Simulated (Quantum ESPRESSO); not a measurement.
# Angle-resolved view of trilayer P, part 5 of 5

Aim: the bands that angle-resolved photoemission would see on trilayer P, and the vacuum level.

Quantum ESPRESSO 7.5; DFT, PBEsol, plane waves, ultrasoft GBRV pseudopotentials, scalar-relativistic.

So far. Step 5 (Projected DOS and spectra): The DOS rests on a finite mesh, so a small value at the Fermi level is uncertain. At the Fermi level the DOS is 1.25 states/eV a cell, and on the broadened curves P 3p holds 83 % of the total there.

**6. Bands by layer (continued)**

A(k,E), top over k along the path and E. Zero: Fermi level.

Values in eV⁻¹, 12 rows by 16 columns, each cell a mean:
```
0.7 1.5 1.3 1.2 1.5 0.7 1.9 0.9 1.2 1.3 2.2 2.1 1.6 1.6 2.4 1.0
2.2 2.4 2.0 1.1 1.1 1.0 1.3 2.2 1.5 1.6 0.4 0.2 0.2 0.1 0.1 1.8
0.1 0.2 0.4 1.4 0.9 0.9 1.0 1.8 2.0 0.7 0.0 0.0 0.0 0.0 0.0 0.1
0.4 0.9 0.4 0.6 0.7 0.6 0.2 0.1 0.1 0.0 0.0 0.0 0.0 0.0 0.1 0.1
1.4 0.7 1.3 0.4 0.4 0.8 0.7 0.1 0.1 0.3 0.3 0.2 0.5 0.8 1.8 2.2
0.8 0.9 1.6 1.8 0.9 0.8 1.3 1.4 1.5 1.9 2.0 2.1 1.1 1.2 0.6 0.3
2.7 1.7 0.4 0.7 1.2 0.7 1.0 2.3 1.6 0.2 0.1 0.1 0.6 1.0 0.7 1.8
1.0 1.9 1.7 0.9 0.3 0.7 1.1 1.0 1.5 1.3 0.1 0.0 1.0 1.0 1.4 1.8
0.6 0.5 1.3 1.6 2.0 1.1 0.5 0.3 0.2 0.9 1.6 0.8 1.0 0.5 1.6 0.7
0.1 0.3 0.6 1.0 1.5 1.8 1.8 2.0 2.3 1.9 2.3 3.0 0.7 0.7 0.7 0.0
0.0 0.0 0.2 0.8 0.7 1.4 0.4 0.1 0.1 0.3 0.7 1.0 1.7 1.6 0.0 0.0
0.0 0.3 0.9 0.3 0.3 0.2 0.5 0.0 0.0 0.0 0.0 0.0 0.3 0.1 0.0 0.0
```
Columns: k along the path (Å⁻¹) from 0 to 3.33; rows upwards: E (eV) from -7.7 to 2.38.

A(k,E), middle over k along the path and E. Zero: Fermi level.

Ten even steps from '0' (0.0 eV⁻¹) to '9' (4.2 eV⁻¹), each cell a mean:
```
5344531225210356200025363333012542535
0002155220432361210250057446443357720
9755642202212015234500520000000000169
0134223455441101667116200000000000000
0000012343113101385793000000000000000
0000000200220234100000000000000000000
0032021000002000000000000000000000000
1413600000000200000000000000000012321
7002031122122330000000000000134436587
1420013211111126100022444434200031001
0131355532001111533344334555000211110
4466411246531233455531110000444442224
8742100000141100169300000000004000058
1048632100003224531873000000040000241
0210266334001432100015320000403431900
4100002434742110000000413204051025434
0100111122351101124310051581400007000
0012232333444522565774336319000080000
0000000011124265100006544781344410000
0000000211113300000000012105212500000
0000023222220210000000000000343000000
0001130000000020000000000000000000000
```
Columns: k along the path (Å⁻¹) from 0 to 3.33; rows upwards: E (eV) from -7.7 to 2.38.

Peaks of A(k,E) at the labelled points: for each region the eleven nearest the zero at most, each over 6 % of that point's highest, and the highest may be left out; weight and spread sum the levels within three half widths or 0.3 eV, so near peaks share levels. Peaks of the spectral function, the first 40 of 112 rows:

```csv
point,weight on,E (eV),A (1/eV),weight near the peak,rms spread of levels (eV)
X,total,-4.86,12.65,2,0
X,total,-3.82,13.02,2,0
X,total,-3.24,28.15,6,0.034
X,total,-2.76,13.23,2,0
X,total,-1.7,13.2,2,0
X,total,-1.36,20.13,4,0.027
X,total,1.32,20.96,6,0.06
X,total,2.36,13.37,2,0
X,top,-4.86,3.3,0.52,0
X,top,-3.82,5.747,0.89,0
X,top,-3.24,10.05,2.001,0.031
X,top,-2.76,4.169,0.628,0
X,top,-1.7,4.506,0.683,0
X,top,-1.38,6.961,1.298,0.025
X,top,1.32,7.117,2.009,0.056
X,top,1.4,7.515,2.009,0.056
X,top,2.36,2.948,0.422,0
X,middle,-4.86,6.048,0.959,0
X,middle,-3.82,1.525,0.22,0
X,middle,-3.28,9.353,1.997,0.036
X,middle,-2.76,4.898,0.745,0
X,middle,-1.7,4.184,0.634,0
X,middle,-1.34,8.213,1.404,0.02
X,middle,1.26,9.569,1.981,0.045
X,middle,2.36,7.467,1.156,0
Γ,total,-1.98,6.842,2,0.136
Γ,total,-1.48,6.575,1,0
Γ,total,-0.6,6.338,1,0
Γ,total,0.18,10.63,3,0.132
Γ,total,0.46,7.402,4,0.213
Γ,total,0.7,8.652,5,0.175
Γ,total,0.82,13.57,4,0.104
Γ,total,0.98,7.906,4,0.104
Γ,total,1.78,6.741,2,0.127
Γ,total,2.04,7.754,3,0.155
Γ,total,2.16,7.611,2,0.058
Γ,top,-1.98,2.4,0.615,0.134
Γ,top,-1.48,1.719,0.258,0
Γ,top,-0.6,2.951,0.47,0
Γ,top,0.18,3.691,0.91,0.123
```

States with weight above 0.08 nearest the zero at X of the zone, within the window kept, -7.9 to 2.5 eV (levels that the program groups as degenerate share a row):

```csv
E (eV),"weight, total","weight, top","weight, middle"
-3.25,2.00,0.84,0.31
-3.21,2.00,0.71,0.57
-2.76,2.00,0.63,0.74
-1.69,2.00,0.68,0.63
-1.40,2.00,0.88,0.24
-1.34,2.00,0.42,1.17
1.25,2.00,0.36,1.29
1.32,2.00,0.73,0.54
1.40,2.00,0.92,0.15
2.36,2.00,0.42,1.16
```

States with weight above 0.08 nearest the zero at Γ of the zone, within the window kept, -7.9 to 2.5 eV (levels that the program groups as degenerate share a row):

```csv
E (eV),"weight, total","weight, top","weight, middle"
-1.48,1.00,0.26,0.48
-0.59,1.00,0.47,0.06
0.16,1.00,0.41,0.18
0.21,1.00,0.27,0.45
0.46,1.00,0.23,0.55
0.69,1.00,0.47,0.05
0.82,1.00,0.42,0.15
0.84,1.00,0.16,0.67
0.99,1.00,0.30,0.40
1.79,1.00,0.29,0.42
```

States with weight above 0.08 nearest the zero at Y of the zone, within the window kept, -7.9 to 2.5 eV (levels that the program groups as degenerate share a row):

```csv
E (eV),"weight, total","weight, top","weight, middle"
-3.39,2.00,0.82,0.35
-3.03,2.00,0.57,0.86
-2.74,2.00,0.90,0.19
-2.46,2.00,0.64,0.72
0.45,2.00,0.65,0.71
0.61,2.00,0.48,1.04
0.63,2.00,0.63,0.74
1.08,2.00,0.53,0.94
1.12,2.00,0.85,0.30
1.28,2.00,0.92,0.17
```

States with weight above 0.08 nearest the zero at S of the zone, within the window kept, -7.9 to 2.5 eV (levels that the program groups as degenerate share a row):

```csv
E (eV),"weight, total","weight, top","weight, middle"
-5.75,2.00,0.95,0.09
-5.64,2.00,0.98,0.04
-5.25,2.00,0.56,0.88
-5.24,2.00,0.61,0.78
-2.25,2.00,0.16,1.67
-2.20,2.00,0.92,0.17
-1.94,2.00,0.93,0.14
1.65,2.00,0.88,0.24
1.95,2.00,0.25,1.51
2.11,2.00,0.91,0.19
```

**7. Outcome**

| Item | Value |
| --- | --- |
| work function | 4.44 eV |

**Reading.** The Fermi level of trilayer P lies 4.44 eV below the vacuum. At 21.2 eV the valence spectrum has its highest listed peaks within 10.8 eV at 2.0 eV (P 3p), 2.6 eV (P 3p), 3.7 eV (P 3p), 5.6 eV (P 3p) and 9.9 eV (P 3p). At 1486.7 eV the valence spectrum has its highest listed peaks within 15.9 eV at 1.9 eV (P 3s), 3.7 eV (P 3p), 5.6 eV (P 3s), 9.9 eV (P 3s) and 13.0 eV (P 3s). The shell named is the one with most of the intensity, cross sections included, not always the one with most states there. In the main run, from 1486.7 eV towards hard X-rays the P 3s share grows by 18 points, as its cross section falls more slowly with photon energy than those of the shells it gains on. The in-plane lattice is the parent's, not this functional's own.

Measured cost of this study's runs, whether or not they are used above (P, 12 atoms, cutoff 544.2 eV), on shared hosts:

| program | run | level | k-mesh | hardware | wall time |
| --- | --- | --- | --- | --- | --- |
| Quantum ESPRESSO's pw.x | relaxation of atoms | PBEsol+D3(BJ) | 6×6×1 | 4 MPI ranks of AMD EPYC 9R45 (Zen 5) | 6.3 min |
| Quantum ESPRESSO's pw.x | SCF | PBEsol | 6×8×1 | 4 MPI ranks of AMD EPYC 9R45 (Zen 5) | 40 s |
| Quantum ESPRESSO's pp.x and average.x | post-processing | PBEsol | 6×8×1 | 1 thread of AMD EPYC 9R45 (Zen 5) | 3 s |
| Quantum ESPRESSO's projwfc.x | projections | PBEsol | 6×8×1 | 4 MPI ranks of AMD EPYC 9R45 (Zen 5) | 1.8 s |
| Quantum ESPRESSO's pw.x | bands at fixed density | PBEsol | – | 4 MPI ranks of AMD EPYC 9R45 (Zen 5) | 90 s |

Each time is that of one step. Some steps read the files of earlier runs, which need not all be listed here.

[Logs are printed without paths, hosts, clocks, repeated set-up lines and the standing remarks that a program may print on its own settings, such as how far it seeks lower states.]

[Hosts, paths, dates, database ids (printed as entryN), source tags and the programs' standing remarks are cut or masked in the printed files.]

[Maps of the electrostatic potential energy from the unnamed code leave out the sawtooth potential of an applied field or a dipole correction, so their vacuum need not be flat; work functions include it.]
